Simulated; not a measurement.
# Li_Zn (0) in a 54-atom cell of ZnS (F-43m), part 2 of 3

Wanted: the geometry of Li_Zn at charge 0 in ZnS (F-43m), and the states that it brings. We take a cell of 54 host atoms with 1 Zn taken out and 1 Li put in.

Plane-wave PAW DFT, r2SCAN; relaxation and single points of a defect supercell.

So far: Set-up; Relaxation, r2SCAN.

### Step 2. Relaxation, r2SCAN (continued)

Level of this step: plane-wave PAW DFT, r2SCAN; relaxation of all atoms of a defect supercell; PAW set soft_1.

Relaxation path:

| step | energy less that of the first step (eV) | largest force component (eV/Å) |
| --- | --- | --- |
| 1 | 0.0000 | 0.7965 |
| 2 | -0.3980 | 0.4578 |
| 3 | -0.5449 | 0.2046 |
| 4 | -0.5503 | 0.0658 |
| 5 | -0.5515 | 0.0357 |
| 6 | -0.5542 | 0.0044 |
| 7 | -0.5542 | 0.0024 |
| 8 | -0.5542 | 0.0004 |

The atoms that moved most (Å, from the sites as typed, ahead of the random displacement, the mean shift of all atoms taken out):

| atom | dx | dy | dz | length |
| --- | --- | --- | --- | --- |
| S24 | 0.027 | 0.029 | -0.031 | 0.050 |
| Zn29 | -0.032 | 0.016 | 0.024 | 0.043 |
| Zn41 | 0.018 | -0.032 | 0.022 | 0.043 |
| S40 | -0.025 | 0.026 | 0.022 | 0.043 |
| Zn45 | 0.022 | 0.017 | -0.032 | 0.042 |
| Zn53 | -0.016 | -0.034 | -0.015 | 0.040 |
| Zn11 | -0.031 | -0.016 | -0.013 | 0.038 |
| Zn43 | -0.014 | -0.015 | -0.029 | 0.036 |

The largest force component ends at 0.0004 eV/Å, within the tolerance of 0.02 eV/Å. The energy fell by 0.55 eV, counted from the randomly displaced start.

Neighbours of Li47 at the end:

| atom | distance (Å) |
| --- | --- |
| S28 | 2.348 |
| S22 | 2.353 |
| S40 | 2.369 |
| S24 | 2.389 |
| Zn53 | 3.766 |
| Zn11 | 3.773 |
| Zn51 | 3.780 |
| Zn43 | 3.780 |
| Zn9 | 3.785 |
| Zn35 | 3.788 |
| Zn45 | 3.795 |
| Zn25 | 3.799 |
| Zn5 | 3.800 |
| Zn29 | 3.801 |
| Zn37 | 3.807 |
| Zn41 | 3.807 |

### Step 3. Levels and charges at this geometry

The relaxed structure is kept and the sampling changed to a 2×2×2 shifted mesh. This run also reports how far each state near the gap is spread, and the spin density at the nuclei.

The sampling is now a 2×2×2 shifted mesh.

q0_M1.point/input.yaml reads:

```yaml
crystal:
  checkpoint: "../q0_M1.relax.run"
  host: checkpoint
basis:
  ecutwfc: 500
  xc_grid: 2
hamiltonian:
  xc: r2scan
  pseudopotentials: { kind: paw, paw: { folder: soft_1 } }
kpoints:
  mp_grid: { grid: [2, 2, 2], shift: [0.5, 0.5, 0.5] }
magnetization:
  spin_polarized: true
  initial_magnetization: 1
  spin_locking: { lock_magnetization: hard }
scf:
  occupations: { method: fermi_dirac, width: 0.01 }
  max_iter: 60
output:
  forces: true
  eigenvalues: true
  charged_corrections:
    epsilon: 6.09
    static_epsilon: 9.21
    defect_position: [0.666667, 0.333333, 0.666667]
  eigenstates: { localisation: true }
  populations: true
  efg: {}
  band_densities: [{ bands: [v1, v1] }, { bands: [c1, c1] }]
  write_density: true
  write_potential: true
  volumetric_format: npy
  elf: true
checkpoint:
  read: "../q0_M1.relax.run"
  write: "../q0_M1.point.run"
  compress: false
  write_wavefunctions: false
  write_every: 100000
```

The run is started by

```console
$ dft run input.yaml --threads 4 --pin off --max-ram 15073MiB --backend cpu --events-out ev --progress --plain --runs-dir out
```

Numbers of over 12 decimals in the logs are rounded to 6 here.

Log:

```text
[...]
crystal.checkpoint: the structure is that of <dir>, a `relax` run, at its step 8: its result, under r2scan at a charge of 0 e; 54 atoms read, 0 with a starting moment; crystal.structure_sha256 for this input is
[...]
Crystal: 54 atoms, lattice volume = 1057.178 Å³
Basis set: ecut = 500 eV, 26813 PW (Γ), exchange–correlation on 180×180×180 points (8 copies of the dense FFT grid, shifted against one another)
Bands: 293, of which v1, the nominal top of the filled ones, is band 239 counted from 1 (238 counted from 0)
Symmetry: 1 space group operations
[...]
k-points: 4 of 8 (time reversal used)
[...]
Stability of the state it starts from, as read at its close in the collinear treatment: not read, because the mixer in use, unlike msr1, does not test its closes by its own steps (another_mixer); its run was given moments
Starting moments: Σ|m| = 1 μB on 54 of 54 sites; this step starts from the density that it was given
[...]
SCF iter   1: F=—  HF=-111181.962453 eV  |F-HF|=—  |Δ(HF+E_count)|=         —  Δρ=1.58e-3 (↑1.02e-3 ↓1.58e-3)  dr2=7.07e-2  dr2_τ=7.01e-4  dr2_m=3.57e-3  M=1.000 μB ∫|m|=1.145 μB  β_m=1.20  ethr=1.46e-5  ⟨swp⟩=11.5  Hψ=19327  notcnv=0  defer=59
[...]
spin=Collinear: Kerker preconditioning applied to the charge; magnetization (m = ρ↑ − ρ↓) channel mixes plain (no charge-response kernel on spin).
SCF iter   2: F=—  HF=-111181.963651 eV  |F-HF|=—  |Δ(HF+E_count)|=   1.20e-3  Δρ=1.03e-3 (↑8.63e-4 ↓1.03e-3)  dr2=4.64e-2  dr2_τ=5.66e-5  dr2_m=2.38e-4  M=1.000 μB ∫|m|=1.141 μB  β_m=1.20  ethr=1.46e-5  ⟨swp⟩=2.6  Hψ=4496  notcnv=0  defer=351  κ⁻¹=1.0e0(r=1)
[...]
SCF iter  12: F=-111181.955803 eV  HF=-111181.955803 eV  |F-HF|=2.82e-9  |Δ(HF+E_count)|=   9.63e-9  Δρ=9.62e-7 (↑9.42e-7 ↓9.62e-7)  dr2=3.60e-8  dr2_τ=3.38e-10  dr2_m=4.75e-10  M=1.000 μB ∫|m|=1.139 μB  ethr=2.00e-11  ⟨swp⟩=8.0  Hψ=14195  notcnv=0
SCF 1 converged in 12 iterations: F = -111181.955803 eV  dr2 = 3.60e-8
[...]
this state was not tested for a lower state beside it, because the mixer in use, unlike msr1, does not test its closes by its own steps (another_mixer; see scf.mixing.algorithm and scf.lower_state_search)
SCF converged after 12 iterations
Magnetization: 1.0000 μB (239.0000 up, 238.0000 down)
Absolute magnetization: 1.1449 μB (∫|ρ↑−ρ↓|, with the PAW one-centre terms)
[...]
Per-site moments (μB) at R_I (Å): [(0.00280231, 0.959148), (0.033369, 0.959504), (0.00286364, 0.961455), [... 51 left out ...]
Free energy (F): -111181.955803 eV
[...]
Internal energy: -111181.951251 eV  (E = F + TS)
E sigma→0 (E₀):  -111181.953527 eV
Entropy (-TS):   -0.004553 eV (-0.084 meV/atom)
Fermi energy:    5.302631 (↑ 6.988927, ↓ 5.249338) eV
[...]
--- Forces (eV/Å), atoms counted from 1 ---
  atom   1  Zn     0.02039346     0.02578065     0.01071010
  atom   2  S     -0.02073358    -0.02861789    -0.01011206
  [... 6 atoms left out ...]
  atom   9  Zn     0.01761059     0.03607245     0.01682696
  [... 1 atom left out ...]
  atom  11  Zn     0.02590859     0.03231843    -0.00149467
  [... 10 atoms left out ...]
  atom  22  S      0.00380315    -0.02796580     0.02925798
  [... 1 atom left out ...]
  atom  24  S     -0.02750506    -0.05579333     0.07712135
  [... 3 atoms left out ...]
  atom  28  S      0.00150798    -0.01431424     0.02631338
  [... 11 atoms left out ...]
  atom  40  S      0.03785012    -0.04399104     0.00931610
  [... 4 atoms left out ...]
  atom  45  Zn     0.01171615     0.04002567     0.02032243
  [... 1 atom left out ...]
  atom  47  Li    -0.02614956     0.03358165    -0.07563660
  [... 3 atoms left out ...]
  atom  51  Zn    -0.01003737     0.04571486     0.02050816
  [... 1 atom left out ...]
  atom  53  Zn     0.02018341     0.05194592     0.00456021
  [... 1 atom left out ...]
  max |Σ_I F_I| component: 1.35e-3 eV/Å
--- PAW observables at the nuclei: V_zz in 10²¹ V/m², potentials from the cell's mean, atoms counted from 1 ---
  [... 16 lines on atoms farther from the defect left out ...]
  atom   9  Zn V_zz =    -1.366647   η = 0.3221   by run symmetry: allowed
            electrostatic potential = -3942.203497 V   contact ρ = 169878.718041 e/Å³   contact ρ_s (e/Å³): all electrons -0.188152, valence -0.184187
  [... 2 lines on atoms farther from the defect left out ...]
  atom  11  Zn V_zz =    -2.123616   η = 0.2946   by run symmetry: allowed
[...]
atom  22  S  V_zz =    -7.750918   η = 0.0114   by run symmetry: allowed
[...]
atom  24  S  V_zz =    -5.635804   η = 0.1459   by run symmetry: allowed
[...]
atom  28  S  V_zz =    -5.966947   η = 0.1264   by run symmetry: allowed
[...]
atom  40  S  V_zz =    -5.825820   η = 0.1384   by run symmetry: allowed
[...]
atom  45  Zn V_zz =    -1.582427   η = 0.8004   by run symmetry: allowed
[...]
atom  47  Li V_zz =    +0.013464   η = 0.7213   by run symmetry: allowed
[...]
atom  51  Zn V_zz =    -1.426166   η = 0.4703   by run symmetry: allowed
[...]
atom  53  Zn V_zz =    -2.162404   η = 0.3728   by run symmetry: allowed
[...]
--- Band table (eV; the first three rows and the last of 8) ---
[...]
[... further k-points left out ...]
--- Löwdin populations: 54 sites ---
  site symbol       q [e]    m [muB]
     0     Zn     10.6751     0.0004
     1      S      7.1070     0.0512
  [... 6 atoms left out ...]
     8     Zn     10.6708     0.0011
  [... 1 atom left out ...]
    10     Zn     10.6716     0.0009
  [... 10 atoms left out ...]
    21      S      7.1053     0.0488
  [... 1 atom left out ...]
    23      S      7.0924     0.0780
  [... 3 atoms left out ...]
    27      S      7.0983     0.0662
  [... 11 atoms left out ...]
    39      S      7.0955     0.0719
  [... 4 atoms left out ...]
    44     Zn     10.6724     0.0010
  [... 1 atom left out ...]
    46     Li      2.4170    -0.0018
  [... 3 atoms left out ...]
    50     Zn     10.6711     0.0010
  [... 1 atom left out ...]
    52     Zn     10.6718     0.0008
  [... 1 atom left out ...]
  spilling = 0.010459 (of n_electrons = 477.000000)
--- Band densities, each state counted as filled ---
  window                                       electrons  max residual (eV)  cut levels
  bands: [v1, v1]                    1.000000 + 1.000000             5.4e-5           0
  bands: [c1, c1]                    1.000000 + 1.000000             1.7e-4           0
```

Run time: 6.5 min. Hardware: 4 threads of Arm Neoverse V2, shared host; peak memory 8 GiB; 25 min of CPU time.

Under r2SCAN at a 2×2×2 shifted mesh the largest force component on this structure is 0.08 eV/Å.

States next to the filling edge at the first k-point, on the run's own zero (eigenstates.tsv). The participation number counts the atoms that a state is spread over, of 54; bands count from 0.

| spin | band | energy (eV) | occupation | participation | largest share on | share |
| --- | --- | --- | --- | --- | --- | --- |
| down | 231 | 4.772 | 1.00 | 34.4 | S24 | 0.05 |
| down | 232 | 4.816 | 1.00 | 30.5 | S28 | 0.08 |
| down | 233 | 4.825 | 1.00 | 29.7 | S24 | 0.09 |
| down | 234 | 4.959 | 1.00 | 20.8 | S22 | 0.16 |
| down | 235 | 4.999 | 1.00 | 36.0 | S28 | 0.07 |
| down | 236 | 5.016 | 1.00 | 34.6 | S24 | 0.08 |
| down | 237 | 5.405 | 0.00 | 37.6 | S28 | 0.06 |
| down | 238 | 5.419 | 0.00 | 36.0 | S24 | 0.07 |
| down | 239 | 8.629 | 0.00 | 51.3 | Zn1 | 0.03 |
| down | 240 | 9.336 | 0.00 | 47.3 | Zn3 | 0.03 |
| down | 241 | 9.516 | 0.00 | 41.8 | Zn21 | 0.06 |
| up | 233 | 4.766 | 1.00 | 29.4 | S24 | 0.09 |
| up | 234 | 4.938 | 1.00 | 21.9 | S22 | 0.15 |
| up | 235 | 4.945 | 1.00 | 38.2 | S28 | 0.06 |
| up | 236 | 4.955 | 1.00 | 37.3 | S24 | 0.07 |
| up | 237 | 5.349 | 1.00 | 39.4 | S28 | 0.05 |
| up | 238 | 5.355 | 1.00 | 38.8 | S24 | 0.05 |
| up | 239 | 8.618 | 0.00 | 51.3 | Zn1 | 0.03 |
| up | 240 | 9.336 | 0.00 | 47.4 | Zn3 | 0.03 |
| up | 241 | 9.513 | 0.00 | 41.9 | Zn21 | 0.06 |
| up | 242 | 9.667 | 0.00 | 49.8 | Zn23 | 0.03 |
| up | 243 | 9.669 | 0.00 | 49.9 | Zn27 | 0.03 |

Valence electrons by atom (Löwdin), nearest atoms first, with the excess over far atoms of the same element, which can also hold differences between inequivalent host sites (the log counts sites from 0):

| atom | distance from the centre (Å) | electrons | excess |
| --- | --- | --- | --- |
| Li47 | 0.02 | 2.417 | - |
| S22 | 2.33 | 7.105 | -0.011 |
| S28 | 2.36 | 7.098 | -0.018 |
| S40 | 2.37 | 7.096 | -0.021 |
| S24 | 2.39 | 7.092 | -0.024 |
| Zn45 | 3.78 | 10.672 | -0.002 |
| Zn9 | 3.78 | 10.671 | -0.004 |
| Zn51 | 3.78 | 10.671 | -0.004 |

The largest moments in the atoms' spheres: S24 0.05, S40 0.04, S28 0.04, S2 0.03, S32 0.03, S22 0.03 μB.

Contact couplings A = (2/3) μ0 ge μB gN μN ρs / (2S h), for each element's most abundant magnetic isotope:

| atom | isotope | distance from the centre (Å) | contact spin density (e/Å³) | A (MHz) |
| --- | --- | --- | --- | --- |
| Zn25 | 67Zn | 3.80 | -0.192 | -8.0 |
| Zn9 | 67Zn | 3.78 | -0.188 | -7.8 |
| Zn37 | 67Zn | 3.80 | -0.187 | -7.7 |
| Zn51 | 67Zn | 3.78 | -0.178 | -7.4 |
| Zn5 | 67Zn | 3.79 | -0.176 | -7.3 |
| Zn35 | 67Zn | 3.79 | -0.172 | -7.1 |
| Zn43 | 67Zn | 3.80 | -0.170 | -7.1 |
| Zn11 | 67Zn | 3.79 | -0.163 | -6.8 |
| Zn21 | 67Zn | 6.60 | -0.156 | -6.5 |
| Zn45 | 67Zn | 3.78 | -0.155 | -6.4 |

Spin density in the ac plane at fractional y = 0.333, through the centre, with atoms of Zn and Li within 0.45 Å of it.

Ten even steps from '_' (-0.08 × 1e-2 e/Å³) to '@' (2.25 × 1e-2 e/Å³), each cell a mean:
```
==::____....________--##::____......______++==______....______..
________........______..______..::::..______..______......______
__________..::::..____________..::====::..__________....::..____
____________..::::..____________..--++++--..__________....::..__
________________....______________..::--::..______________....__
______________________________________......____________________
____________________..________________________________________..
##..______________::##++__________________________....______..**
**::____......______::++::____....______________..::::::______..
________..::::..______________::--::..__________..::==++--______
__________::--::..____________..::----..__________..::====::..__
____________..::::..____________..::----..____________..::--::..
________________....________________......________________......
________________________________________________________________
__________________....__________________....________________..::
@@..______________::##==________________==@@::______________..%%
**--____......______::==..____....________==--______....______..
________..::::..______________..::::..______________..::..______
__________..::::....____________::--::..____________..::::..____
____________..::--::..__________..::--::..____________....::....
______________........______________......________________......
________________________________________________________________
__________________....__________________....__________________..
++..______________::@@**________________==@@::______________..==
```
Columns run along a (11.4 Å), rows up along c (11.4 Å). Atoms in or near the plane, at fractional coordinates: Zn at (0.00, 0.00), Zn at (0.00, 0.34), Zn at (0.00, 0.67), Zn at (0.34, 0.00), Zn at (0.33, 0.33), Zn at (0.34, 0.67), Zn at (0.66, 0.00), Zn at (0.66, 0.34), Li at (0.67, 0.67).

(Continued in part 3 of 3.)

[Logs are printed without paths, hosts, clocks, repeated set-up lines and the standing remarks that a program may print on its own settings, such as how far it seeks lower states.]

[Hosts, paths, dates, database ids (printed as entryN), source tags and the programs' standing remarks are cut or masked in the printed files.]

[A defect's name tells the site on which it was built; relaxed atoms can leave that site.]

[For some hosts the program warned that the k-mesh of the response run may be too coarse for force constants and the static dielectric constant; such warnings are not shown here.]
